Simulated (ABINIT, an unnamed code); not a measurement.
SrTaNO2 (Pmm2), treated twice.

Symmetry: Pmm2, No. 25, orthorhombic system. Conventional cell: a = 4.055 Å, b = 4.098 Å, c = 4.076 Å, α = 90.00°, β = 90.00°, γ = 90.00°. Sr has 4 N at 2.81 to 2.94 Å and 8 O at 2.88 to 2.89 Å nearest. Nearest to Ta lie 4 O at 1.98 to 2.09 Å and 2 N at 2.05 Å. Nearest to N lie 2 Ta at 2.05 Å and 4 Sr at 2.81 to 2.94 Å. O has 2 Ta at 2.03 Å and 4 Sr at 2.89 Å nearest. O has 2 Ta at 1.98 to 2.09 Å and 4 Sr at 2.88 Å nearest. Farther neighbours and most contacts between anions are not listed.

```
Sr Ta N O
1.0
     4.05546    0.00000    0.00000
     0.00000    4.09785    0.00000
     0.00000    0.00000    4.07567
Sr Ta N O
1 1 1 2
Cartesian
  0.0000 0.0000 0.0182
  2.0277 2.0489 2.0840
  2.0277 0.0000 1.9610
  0.0000 2.0489 2.0576
  2.0277 2.0489 4.0685
```

The cell and positions are those that the Materials Project relaxed with its own functionals (PBE, PBE+U or r2SCAN), kept fixed. Spin-orbit coupling is left out unless a run names it.

The first (ABINIT, G0W0 on LDA, norm-conserving files, 2×2×2 mesh, 64 bands, screening to 114.3 eV, Godby-Needs plasmon pole) moved the gap on the mesh from 0.71 eV to 1.63 eV.

What gap does the second give (ABINIT, G0W0 on LDA, norm-conserving files, 2×2×2 mesh, 130 bands, screening to 176.9 eV, Godby-Needs plasmon pole)?

1.57 eV, that is −0.06 eV from the first. More bands and a higher cutoff deepen the correlation part, unequally for the two edges.

In the G0W0 run levels were corrected at 2 k points alone, so a gap called «on the mesh» is the least over those, and an edge elsewhere would be missed.

The 2×2×2 mesh is coarse for this cell, which bears on the long-range parts of exchange and screening.

Measured cost of this study's runs, whether or not they are used above (ABINIT, LDA, SrTaNO2, 5 atoms, cutoff 36 Ha), all on 4 MPI ranks of Arm Neoverse V2, shared host:

| run | k-mesh | bands | screening cutoff | frequencies | wall time |
| --- | --- | --- | --- | --- | --- |
| SCF | 6×6×6 | – | – | – | 1.8 min |
| states at fixed density | 2×2×2 | 142 | – | – | 56 s |
| screening | 2×2×2 | 64 | 4.2 Ha | plasmon pole | 13 s |
| G0W0 self-energy | 2×2×2 | 64 | 4.2 Ha | plasmon pole | 5.1 s |
| screening | 2×2×2 | 130 | 6.5 Ha | plasmon pole | 35 s |
| G0W0 self-energy | 2×2×2 | 130 | 6.5 Ha | plasmon pole | 15 s |

Each time is that of one step. Some steps read the files of earlier runs, which need not all be listed here.

[Paths, hosts, dates, memory and timing lines, banners, echoed tables and standing remarks are left out of the program output.]

[Logs are printed without paths, hosts, clocks, repeated set-up lines and the standing remarks that a program may print on its own settings, such as how far it seeks lower states.]

[Runs of the session that timed out or met a known fault of the program may be left out.]

[Hosts, paths, dates, database ids (printed as entryN), source tags and the programs' standing remarks are cut or masked in the printed files.]

[G0W0 gaps are taken among the corrected bands and points alone; a level outside them can change the order at an edge.]

[Where the unnamed code stands beside ABINIT at settings called matched, ABINIT's density can come from a denser mesh and the files from another edition; pairs whose starting gaps differed by over 0.03 eV were left out, so agreement reads better than it is.]
